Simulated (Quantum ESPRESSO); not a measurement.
# GdCl3: parallel and opposed starts

A self-consistent run ends on one state, which hangs on the start. Several orders of GdCl3 are started in Quantum ESPRESSO and their energies compared.

Method: PBE with U = 6 eV on Gd f (atomic projectors); plane waves with SSSP 1.3 efficiency PBE potentials, no spin-orbit coupling, in Quantum ESPRESSO 7.5.

### Step 1. Set-up

The structure is hexagonal, space group P6_3/m (No. 176). Conventional cell: a = 7.363 Å, b = 7.363 Å, c = 4.105 Å, α = 90.00°, β = 90.00°, γ = 120.00°. Gd has 9 Cl at 2.82 to 2.91 Å nearest. Nearest to Cl lie 3 Gd at 2.82 to 2.91 Å. Farther neighbours and most contacts between anions are not listed.

As a file:

```cif
data_structure
_symmetry_space_group_name_H-M 'P 1'
_symmetry_Int_Tables_number 1
_cell_length_a 7.3630
_cell_length_b 7.3630
_cell_length_c 4.1050
_cell_angle_alpha 90.000
_cell_angle_beta 90.000
_cell_angle_gamma 120.000
_cell_volume 192.73
loop_
_atom_site_label
_atom_site_type_symbol
_atom_site_fract_x
_atom_site_fract_y
_atom_site_fract_z
_atom_site_occupancy
Gd1 Gd 0.33333 0.66667 0.25000 1
Gd2 Gd 0.66667 0.33333 0.75000 1
Cl3 Cl 0.39000 0.30270 0.25000 1
Cl4 Cl 0.08730 0.39000 0.75000 1
Cl5 Cl 0.69730 0.08730 0.25000 1
Cl6 Cl 0.61000 0.69730 0.75000 1
Cl7 Cl 0.91270 0.61000 0.25000 1
Cl8 Cl 0.30270 0.91270 0.75000 1
```

The cell comes from the Crystallography Open Database.

### Step 2. Run 1, typed as ferro ++

The signs are those of the starting moments on the seeded atoms, the atoms that are given a moment.

File pw.in:

```
&CONTROL
  calculation = 'scf'
  prefix = 'pwscf'
  outdir = './tmp'
  pseudo_dir = './pseudo'
  disk_io = 'nowf'
/
&SYSTEM
  ibrav = 0
  celldm(1) = 8
  nat = 8
  ntyp = 2
  ecutwfc = 50
  ecutrho = 400
  nbnd = 58
  occupations = 'smearing'
  smearing = 'fd'
  degauss = 0.00367493
  nspin = 2
  starting_magnetization(1) = 0.3889
  starting_magnetization(2) = 0
/
&ELECTRONS
  conv_thr = 1.6d-08
  electron_maxstep = 150
  mixing_beta = 0.3
/
ATOMIC_SPECIES
Gd    157.2500 Gd.paw.z_18.atompaw.wentzcovitch.v1.2.upf
Cl     35.4500 cl_pbe_v1.4.uspp.F.UPF
CELL_PARAMETERS alat
   1.7392566819524    0.0000000000000    0.0000000000000
  -0.8696283409762    1.5062404702810    0.0000000000000
   0.0000000000000    0.0000000000000    0.9696657176986
ATOMIC_POSITIONS crystal
Gd      0.3333333333    0.6666666667    0.2500000000
Gd      0.6666666667    0.3333333333    0.7500000000
Cl      0.3900000000    0.3027000000    0.2500000000
Cl      0.0873000000    0.3900000000    0.7500000000
Cl      0.6973000000    0.0873000000    0.2500000000
Cl      0.6100000000    0.6973000000    0.7500000000
Cl      0.9127000000    0.6100000000    0.2500000000
Cl      0.3027000000    0.9127000000    0.7500000000
K_POINTS automatic
6 6 6 0 0 0
HUBBARD {atomic}
U Gd-4f 6.0000
```

On the command line:

```
$ OMP_NUM_THREADS=1 mpirun -n 8 pw.x -nk 8 -in pw.in > pw.out
```

Output:

```text
Program PWSCF v.7.5 starts

     file Gd.paw.z_18.atompaw.wentzcovitch.v1.2.upf: wavefunction(s)  6S 0P 5D 0D 4F 0F renormalized
     Message from routine setup:
     using ibrav=0 with symmetry is DISCOURAGED, use correct ibrav instead

     K-points division:     npool     =       8
     Subspace diagonalization in iterative solution of the eigenvalue problem:

     G-vector sticks info
     --------------------
     sticks:   dense  smooth     PW     G-vecs:    dense   smooth      PW
     Sum        5353    2677    769               175813    62123    9595

     Using Slab Decomposition

     bravais-lattice index     =            0
     lattice parameter (alat)  =       8.0000  a.u.
     unit-cell volume          =    1300.6187 (a.u.)^3
     number of atoms/cell      =            8
     number of atomic types    =            2
     number of electrons       =        78.00
     number of Kohn-Sham states=           58
     kinetic-energy cutoff     =      50.0000  Ry
     charge density cutoff     =     400.0000  Ry
     scf convergence threshold =      1.6E-08
     mixing beta               =       0.3000
     number of iterations used =            8  plain     mixing
     Exchange-correlation=  SLA  PW   PBX  PBC
                           (   1   4   3   4   0   0   0)
     Hubbard projectors: atomic
     Hubbard parameters of DFT+U (Dudarev formulation) in eV:
     U(Gd-4f) =  6.0000

     Internal variables: lda_plus_u =T, lda_plus_u_kind = 0

     Internal variables: orbital_resolved =F, hub_pot_fix =F, apply_U = F

     celldm(1)=   8.000000  celldm(2)=   0.000000  celldm(3)=   0.000000
     celldm(4)=   0.000000  celldm(5)=   0.000000  celldm(6)=   0.000000

     crystal axes: (cart. coord. in units of alat)
               a(1) = (   1.739257   0.000000   0.000000 )
               a(2) = (  -0.869628   1.506240   0.000000 )
               a(3) = (   0.000000   0.000000   0.969666 )

     reciprocal axes: (cart. coord. in units 2 pi/alat)
               b(1) = (  0.574958  0.331952 -0.000000 )
               b(2) = (  0.000000  0.663905  0.000000 )
               b(3) = (  0.000000 -0.000000  1.031283 )

     PseudoPot. # 1 for Gd read from file:
     Gd.paw.z_18.atompaw.wentzcovitch.v1.2.upf
     Pseudo is Projector augmented-wave + core cor, Zval = 18.0
     Generated using ATOMPAW code
     Shape of augmentation charge: BESSEL
     Using radial grid of 1110 points,  8 beta functions with:
                l(1) =   0
                l(2) =   0
                l(3) =   1
                l(4) =   1
                l(5) =   2
                l(6) =   2
                l(7) =   3
                l(8) =   3
     Q(r) pseudized with 0 coefficients

     PseudoPot. # 2 for Cl read from file:
     cl_pbe_v1.4.uspp.F.UPF
     Pseudo is Ultrasoft + core correction, Zval =  7.0
     Generated by new atomic code, or converted to UPF format
     Using radial grid of  909 points,  6 beta functions with:
                l(1) =   0
                l(2) =   0
                l(3) =   1
                l(4) =   1
                l(5) =   2
                l(6) =   2
     Q(r) pseudized with  8 coefficients,  rinner =    1.300   1.300   1.300
                                                       1.300   1.300

     atomic species   valence    mass     pseudopotential
     Gd               18.00   157.25000     Gd( 1.00)
     Cl                7.00    35.45000     Cl( 1.00)

     Starting magnetic structure
     atomic species   magnetization
     Gd              0.389
     Cl              0.000

     12 Sym. Ops., with inversion, found ( 6 have fractional translation)

   Cartesian axes

     site n.     atom                  positions (alat units)
         1        Gd     tau(   1) = (  -0.0000000   1.0041603   0.2424164  )
         2        Gd     tau(   2) = (   0.8696283   0.5020802   0.7272493  )
         3        Cl     tau(   3) = (   0.4150736   0.4559390   0.2424164  )
         4        Cl     tau(   4) = (  -0.1873179   0.5874338   0.7272493  )
         5        Cl     tau(   5) = (   1.1368651   0.1314948   0.2424164  )
         6        Cl     tau(   6) = (   0.4545547   1.0503015   0.7272493  )
         7        Cl     tau(   7) = (   1.0569463   0.9188067   0.2424164  )
         8        Cl     tau(   8) = (  -0.2672368   1.3747457   0.7272493  )

     number of k points=    32  Fermi-Dirac smearing, width (Ry)=  0.0037
                       cart. coord. in units 2pi/alat
        k(    1) = (   0.0000000   0.0000000   0.0000000), wk =   0.0046296
        k(    2) = (   0.0000000   0.0000000   0.1718805), wk =   0.0092593
        k(    3) = (   0.0000000   0.0000000   0.3437611), wk =   0.0092593
        k(    4) = (   0.0000000   0.0000000  -0.5156416), wk =   0.0046296
        k(    5) = (   0.0000000   0.1106508   0.0000000), wk =   0.0277778
        [... 27 further k-points ...]

     Dense  grid:   175813 G-vectors     FFT dimensions: (  90,  90,  50)

     Smooth grid:    62123 G-vectors     FFT dimensions: (  64,  64,  36)

     Generating pointlists ...
     new r_m :   0.2748 (alat units)  2.1984 (a.u.) for type    1
     new r_m :   0.2748 (alat units)  2.1984 (a.u.) for type    2

     Initial potential from superposition of free atoms

     starting charge      77.9896, renormalised to      78.0000

     negative rho (up, down):  4.383E-02 4.512E-02

     STARTING HUBBARD OCCUPATIONS:

     =================== HUBBARD OCCUPATIONS ===================
     ------------------------ ATOM    1 ------------------------
     Tr[ns(  1)] (up, down, total) =   7.00000  0.00000  7.00000
     Atomic magnetic moment for atom   1 =   7.00000
     [... lines left out ...]
     ------------------------ ATOM    2 ------------------------
     Tr[ns(  2)] (up, down, total) =   7.00000  0.00000  7.00000
     Atomic magnetic moment for atom   2 =   7.00000
     [... lines left out ...]
     Number of occupied Hubbard levels =   14.0000

     Atomic wfc used for Hubbard projectors are NOT orthogonalized

     Starting wfcs are   88 randomized atomic wfcs
     Checking if some PAW data can be deallocated...

     Self-consistent Calculation

     iteration #  1     ecut=    50.00 Ry     beta= 0.30
     Davidson diagonalization with overlap
     ethr =  1.00E-02,  avg # of iterations =  4.0

     =================== HUBBARD OCCUPATIONS ===================
     ------------------------ ATOM    1 ------------------------
     Tr[ns(  1)] (up, down, total) =   7.01109  0.03740  7.04848
     Atomic magnetic moment for atom   1 =   6.97369
     [... lines left out ...]
     ------------------------ ATOM    2 ------------------------
     Tr[ns(  2)] (up, down, total) =   7.01109  0.03740  7.04848
     Atomic magnetic moment for atom   2 =   6.97369
     [... lines left out ...]
     Number of occupied Hubbard levels =   14.0970

     Threshold (ethr) on eigenvalues was too large:
     Diagonalizing with lowered threshold

     Davidson diagonalization with overlap
     ethr =  9.46E-04,  avg # of iterations =  1.9

     negative rho (up, down):  4.447E-02 4.563E-02

     total energy              =   -1568.74921736 Ry
     estimated scf accuracy    <       0.71931081 Ry

     total magnetization       =    14.00 Bohr mag/cell
     absolute magnetization    =    14.76 Bohr mag/cell

     iteration #  2     ecut=    50.00 Ry     beta= 0.30
     Davidson diagonalization with overlap
     ethr =  9.22E-04,  avg # of iterations =  2.0

     negative rho (up, down):  4.446E-02 4.545E-02

     total energy              =   -1568.96897711 Ry
     estimated scf accuracy    <       0.28309662 Ry

     total magnetization       =    14.00 Bohr mag/cell
     absolute magnetization    =    14.78 Bohr mag/cell

     iteration #  3     ecut=    50.00 Ry     beta= 0.30
     Davidson diagonalization with overlap
     ethr =  3.63E-04,  avg # of iterations =  1.9

     negative rho (up, down):  4.404E-02 4.475E-02

     total energy              =   -1569.03464631 Ry
     estimated scf accuracy    <       0.06192901 Ry

     total magnetization       =    14.00 Bohr mag/cell
     absolute magnetization    =    14.65 Bohr mag/cell

     [... further iterations left out ...]

     iteration #  9     ecut=    50.00 Ry     beta= 0.30
     Davidson diagonalization with overlap
     ethr =  1.37E-09,  avg # of iterations =  3.4

     negative rho (up, down):  4.372E-02 4.401E-02

     total energy              =   -1569.03921422 Ry
     estimated scf accuracy    <       0.00000008 Ry

     total magnetization       =    14.00 Bohr mag/cell
     absolute magnetization    =    14.35 Bohr mag/cell

     iteration # 10     ecut=    50.00 Ry     beta= 0.30
     Davidson diagonalization with overlap
     ethr =  1.03E-10,  avg # of iterations =  5.3

     negative rho (up, down):  4.371E-02 4.400E-02

     total energy              =   -1569.03921435 Ry
     estimated scf accuracy    <       0.00000007 Ry

     total magnetization       =    14.00 Bohr mag/cell
     absolute magnetization    =    14.35 Bohr mag/cell

     iteration # 11     ecut=    50.00 Ry     beta= 0.30
     Davidson diagonalization with overlap
     ethr =  9.04E-11,  avg # of iterations =  1.5

     negative rho (up, down):  4.372E-02 4.400E-02

     total energy              =   -1569.03921435 Ry
     estimated scf accuracy    <       0.00000002 Ry

     total magnetization       =    14.00 Bohr mag/cell
     absolute magnetization    =    14.35 Bohr mag/cell

     iteration # 12     ecut=    50.00 Ry     beta= 0.30
     Davidson diagonalization with overlap
     ethr =  2.92E-11,  avg # of iterations =  2.3

     negative rho (up, down):  4.371E-02 4.400E-02

     Magnetic moment per site  (integrated on atomic sphere of radius R)
     atom   1 (R=0.275)  charge= 15.0494  magn=  6.9936
     atom   2 (R=0.275)  charge= 15.0494  magn=  6.9936
     atom   3 (R=0.275)  charge=  6.2388  magn= -0.0257
     atom   4 (R=0.275)  charge=  6.2388  magn= -0.0257
     atom   5 (R=0.275)  charge=  6.2388  magn= -0.0257
     atom   6 (R=0.275)  charge=  6.2388  magn= -0.0257
     atom   7 (R=0.275)  charge=  6.2388  magn= -0.0257
     atom   8 (R=0.275)  charge=  6.2388  magn= -0.0257

     End of self-consistent calculation

     =================== HUBBARD OCCUPATIONS ===================
     ------------------------ ATOM    1 ------------------------
     Tr[ns(  1)] (up, down, total) =   7.01080  0.04443  7.05523
     Atomic magnetic moment for atom   1 =   6.96637
     [... lines left out ...]
     ------------------------ ATOM    2 ------------------------
     Tr[ns(  2)] (up, down, total) =   7.01080  0.04443  7.05523
     Atomic magnetic moment for atom   2 =   6.96637
     [... lines left out ...]
     Number of occupied Hubbard levels =   14.1105

     [... lines left out ...]
     the Fermi energy is     8.2307 ev

!    total energy              =   -1569.03921436 Ry
     estimated scf accuracy    <          1.5E-09 Ry
     smearing contrib. (-TS)   =      -0.00000000 Ry
     internal energy E=F+TS    =   -1569.03921436 Ry

     The total energy is F=E-TS. E is the sum of the following terms:
     one-electron contribution =    -339.38395260 Ry
     hartree contribution      =     209.12931429 Ry
     xc contribution           =    -104.16886595 Ry
     ewald contribution        =    -403.57523501 Ry
     Hubbard energy            =       0.01468427 Ry
     one-center paw contrib.   =    -931.05515937 Ry

     total magnetization       =    14.00 Bohr mag/cell
     absolute magnetization    =    14.35 Bohr mag/cell

     convergence has been achieved in  12 iterations

=------------------------------------------------------------------------------=
   JOB DONE.
=------------------------------------------------------------------------------=
```

It took 5.9 min on 8 MPI ranks of Intel Xeon at 2.50GHz (Skylake/Cascade Lake), shared host; peak memory 3.4 GiB.

Spin moment in the atom's sphere by atom:

```csv
atom,spin moment in the atom's sphere (μB)
Gd1,6.99
Gd2,6.99
Cl3,-0.03
Cl4,-0.03
Cl5,-0.03
Cl6,-0.03
Cl7,-0.03
Cl8,-0.03
```

Read from the output:

- smearing term TS: 8.54e-12 eV
- magnetization: 14 μB
- absolute magnetization: 14.35 μB
- final state: ferromagnetic

Spin density in the ab plane at fractional z = 0.250, with atoms of Gd and Cl within 0.2 Å of it.

Ten even steps from '_' (-0.01 × 1e0 e/Å³) to '@' (9.79 × 1e0 e/Å³), each cell a mean:
```
__________________________________________
__________________________________________
__________________________________________
__________________________________________
______________....________________________
____________::++==..______________________
__________::##@@++..______________________
__________--%%##::________________________
__________::--::__________________________
__________________________________________
__________________________________________
__________________________________________
__________________________________________
__________________________________________
__________________________________________
__________________________________________
__________________________________________
__________________________________________
__________________________________________
__________________________________________
__________________________________________
```
Columns run along a (7.4 Å), rows up along b (7.4 Å). Atoms in or near the plane, at fractional coordinates: Gd at (0.33, 0.67), Cl at (0.39, 0.30), Cl at (0.70, 0.09), Cl at (0.91, 0.61).

Valence density in the ab plane at fractional z = 0.250, with atoms of Gd and Cl within 0.2 Å of it. It is the smooth field of the valence electrons, not physical close to the nuclei.

Ten steps, logarithmic in the rise over the least value, from '0' (0 e/Å³) to '9' (12 e/Å³), each cell a mean:
```
222222222334555433222
222222223333443332222
222222333333333222222
333323344443332222233
433333567643322222334
543335798743222233455
543347999643222234566
543368997533222345525
543467875333223345546
433356643333333345665
333334333333333345544
322333334544333344433
222233455654333333332
222233565554333333322
222234550554333333332
222334655543333444332
222334555433344554332
222334444333355565432
222233333333464465332
222223332234563554322
222222222334566543322
```
Columns run along a (7.4 Å), rows up along b (7.4 Å). Atoms in or near the plane, at fractional coordinates: Gd at (0.33, 0.67), Cl at (0.39, 0.30), Cl at (0.70, 0.09), Cl at (0.91, 0.61).

(Part 1 of 2 ends here.)

[Logs and program files are shortened in this print: banners, set-up blocks, solver, clock and traceback lines can be left out without a mark of their own.]

[Logs are printed without paths, hosts, clocks, repeated set-up lines and the standing remarks that a program may print on its own settings, such as how far it seeks lower states.]

[Hosts, paths, dates, database ids (printed as entryN), source tags and the programs' standing remarks are cut or masked in the printed files.]

[Where a cell is said to come from a database of computed structures, the database is the Materials Project.]
